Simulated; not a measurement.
# Absorbed share of red light in an 80 nm GaAs film on a transparent substrate, by ray optics and with interference

A thin solar cell or photodetector can use only the light that its film absorbs. For GaAs, a direct-gap semiconductor, a very thin film can already take up a useful share, but its high refractive index also makes it a strong reflector. This calculation goes from a computed dielectric function to the absorbed share, first by adding intensities and then by adding amplitudes. The first attempt contains an error in the absorption coefficient, which a check on the energy balance exposes and which is then corrected.

## The film and its optical constants

Light arrives from air at normal incidence. The substrate is taken as thick and lossless, with no light returning from its far side.

| quantity | symbol | value | unit | origin |
| --- | --- | --- | --- | --- |
| origin of the cell | cell | measured (diffraction) | – | structure |
| k-point mesh of the sum over transitions (the ground-state density came from a 7×7×7 mesh) | k | 8×8×8 | – | setting of the run |
| Gaussian broadening of the spectrum | σ | 0.1 | eV | setting of the run |
| least direct gap | E_g^dir | 1.016 | eV | computed [1] |
| photon energy | E | 1.8 | eV | chosen condition |
| ε₁ at that energy | ε_1 | 14.63 | – | computed [1] |
| ε₂ at that energy | ε_2 | 1.625 | – | computed [1] |
| film thickness | d | 80 | nm | chosen condition |
| refractive index of the substrate | n_s | 1.5 | – | chosen condition |

[1] Computed: unnamed code, DFT, r2SCAN, plane-wave PAW, default files, scalar-relativistic, independent-particle optical response without local fields.

Constants: hc = 1239.8 eV nm.

The dielectric function was computed by density functional theory, with independent electrons and holes. The starting structures of one or more of the runs came from the Crystallography Open Database.

The wavelength in air is

λ = hc/E = 1239.8 eV nm / 1.800 eV = 688.8 nm

In a uniform medium Maxwell's equations allow a plane wave with complex index N = n + iκ, where N² = ε₁ + iε₂. Separating the parts gives n² − κ² = ε₁ and 2nκ = ε₂, while n² + κ² = |ε|. Hence

|ε| = √(14.63² + 1.625²) = 14.72

n = √[(|ε| + ε₁)/2] = √[(14.72 + 14.63)/2] = 3.831

κ = ε₂/(2n) = 1.625/(2 × 3.831) = 0.2121

## First attempt at the absorption

With N inserted, the wave travels as

exp(2πiNz/λ) = exp(2πinz/λ) × exp(−2πκz/λ)

The second factor is the decay, so the absorption coefficient is read off as 2πκ/λ. The factor 10⁷ converts nm⁻¹ to cm⁻¹:

α = 2π × 0.2121/688.8 × 10⁷ = 19350 cm⁻¹

For one pass through the film, with 1 nm = 10⁻⁷ cm, the transmission is

τ = exp(−19350 × 80 × 10⁻⁷) = 0.857

## The energy balance disagrees

The absorption coefficient can also be found from the heat produced. A field of amplitude E₀ deposits the power ½ωε₀ε₂|E₀|² per unit volume and carries the flux ½ε₀cn|E₀|². Their ratio is the fraction of the flux lost per unit length:

α = ωε₂/(cn) = 2πε₂/(nλ) = 4πκ/λ

The combination αλ/κ must therefore be 4π, whereas the first attempt gives 2π. The exponential used there describes the field. Intensity goes as the square of the field, which doubles the exponent. The corrected values are

α = 4π × 0.2121/688.8 × 10⁷ = 38700 cm⁻¹

τ = exp(−38700 × 80 × 10⁻⁷) = 0.734

The absorption depth 1/α is about 0.26 µm, roughly three times the film thickness.

## Reflection and the ray sum

Continuity of the tangential fields gives Fresnel's reflectivity, R = |(N₁ − N₂)/(N₁ + N₂)|². For the front and back faces,

R₁ = [(3.831 − 1)² + 0.2121²]/[(3.831 + 1)² + 0.2121²] = 8.060/23.38 = 0.345

R₂ = [(3.831 − 1.500)² + 0.2121²]/[(3.831 + 1.500)² + 0.2121²] = 5.479/28.46 = 0.192

A share 1 − R₁ enters, and the first pass absorbs the fraction 1 − τ of it:

A₁ = (1 − 0.345) × (1 − 0.734) = 0.174

The back face returns part of the remainder for a second pass, which multiplies the absorption by 1 + R₂τ. Each full round trip then leaves the fraction R₁R₂τ². If phases are ignored, the passes form a geometric series:

A = (1 − R₁)(1 − τ)(1 + R₂τ)/(1 − R₁R₂τ²)

A = 0.1988/0.9643 = 0.206

## The quarter-wave coating

A lossless layer a quarter wavelength thick puts the reflections from its two faces in opposite phase. They cancel when their amplitudes are equal, (n_c − 1)/(n_c + 1) = (n − n_c)/(n + n_c), which requires n_c² = n if κ is neglected. Thus

n_c = √3.831 = 1.96

d_c = λ/(4n_c) = 688.8/(4 × 1.96) = 87.9 nm

Since κ is only about 6 % of n, the ideal layer departs little from this. The coating removes the reflection of the front face alone. Light returned by the back face can still leave the film, so a coating meant to minimise the reflectance of the whole stack would have to be designed for the stack.

## Adding amplitudes

The optical thickness of the film, in half wavelengths, is

2nd/λ = 2 × 3.831 × 80/688.8 = 0.890

This is close to one, where the reflections from the two faces tend to cancel: their amplitudes r₁ and r₂ have opposite signs, and the round trip nearly restores the phase. Airy's formula sums all the amplitudes, with p as the factor for a round trip:

r = (r₁ + r₂p)/(1 + r₁r₂p)

R = |r|²

T = n_s|t₁t₂|²|p|/|1 + r₁r₂p|², with t₁ = 1 + r₁ and t₂ = 1 + r₂

amplitudes for the coherent sum: r = (r₁ + r₂p)/(1 + r₁r₂p), with R = ∣r∣², T = n_s∣t₁t₂∣²∣p∣/∣1 + r₁r₂p∣², t₁ = 1 + r₁, t₂ = 1 + r₂ (from n, κ, d and λ above):

| quantity | real part | imaginary part |
| --- | --- | --- |
| r₁ = (1 − N)/(1 + N) | −0.587 | −0.0181 |
| r₂ = (N − n_s)/(N + n_s) | 0.438 | 0.0224 |
| p = exp(4πiNd/λ) | 0.565 | −0.468 |
| R and T of the film | 0.210 | 0.537 |

In the last row the two columns hold R and T, not real and imaginary parts. Working from the rounded amplitudes may shift the last digit by one. What is neither reflected nor transmitted is absorbed:

1 − R − T = 1 − 0.210 − 0.537 = 0.253

| step | symbol | value | unit |
| --- | --- | --- | --- |
| wavelength | λ | 688.8 | nm |
| modulus of ε | ∣ε∣ | 14.72 | – |
| refractive index | n | 3.831 | – |
| extinction coefficient | κ | 0.2121 | – |
| absorption coefficient | α | 38700 | 1/cm |
| transmission of one pass | τ | 0.734 | – |
| reflectivity of the front face | R_1 | 0.345 | – |
| reflectivity of the back face | R_2 | 0.192 | – |
| absorbed share, single pass | A_1 | 0.174 | – |
| absorbed share, all passes added as intensities | A | 0.206 | – |
| index of the ideal coating | n_c | 1.96 | – |
| its thickness | d_c | 87.9 | nm |
| optical thickness of the film in half wavelengths | 2nd/λ | 0.890 | – |

| quantity | by hand | reference | unit | hand value less reference |
| --- | --- | --- | --- | --- |
| absorbed share, all passes | 0.206 | 0.253 (a) | – | −0.0470 (−18.6 %) |
| absorbed share, single pass | 0.174 | 0.253 (a) | – | −0.0790 (−31 %) |
| front-face reflectivity, against the reflectance of the whole film | 0.345 | 0.210 (a) | – | +0.135 (+64 %) |

(a) Exact coherent solution for the same film (Airy's formula with the complex index).

## What interference changes

The reference is the exact coherent solution for a smooth film with the same optical constants, not a measurement. The ray sum falls short of it by 0.047, or 18.6 %, and interference is the whole cause. The film reflects 0.210 of the light, less than its front face would alone, so more light is available for absorption and transmission. The single-pass estimate is lower still because it also omits the light returned by the back face.

For a smooth film this thin, the coherent value is the one to use, even under broadband light. The ray sum suits films thicker than the coherence length of the light, or films whose optical thickness varies by more than a quarter wavelength. Its error also has no fixed sign: near an odd number of quarter wavelengths the reflections reinforce each other, and the ray sum should then overestimate the absorption.

## How far the numbers hold for real GaAs

The weakest input is ε₂. The computed direct gap is too small, which places the photon too far above the edge and tends to raise ε₂, while leaving out the attraction between electron and hole tends to lower it. Whether the mesh adds an error of its own is open. The conduction band of GaAs is steep near the zone centre, so transitions not far above the edge occupy a small region there, and ε₂ at 1.8 eV could be sensitive to the mesh. The run sums over the cells of the 8×8×8 mesh and reports only a small relative error for ε₂, but not for this photon energy in particular. A comparison with a denser mesh, which would settle the point, is not part of this calculation.

In this thin film the absorbed share grows with ε₂, though somewhat less than in proportion. An error of a third in ε₂ would therefore matter more than the interference correction. The refractive index, and with it the coating, depends mainly on ε₁ and only through its square root.

A neighbouring quantity is the ratio of the transmittances of two smooth films whose thicknesses differ by half a wavelength inside the crystal. Their interference phases are the same, so the ratio depends chiefly on the extra absorption. Measuring it would test κ, and through it the computed ε₂.

Cost of the run (SCF and optical response, r2SCAN, GaAs, 2 atoms, k-mesh 7×7×7, cutoff 500 eV, dense mesh 8×8×8): 7.8 s of wall time on 4 threads of Intel Xeon Platinum 8488C (Sapphire Rapids), shared host.
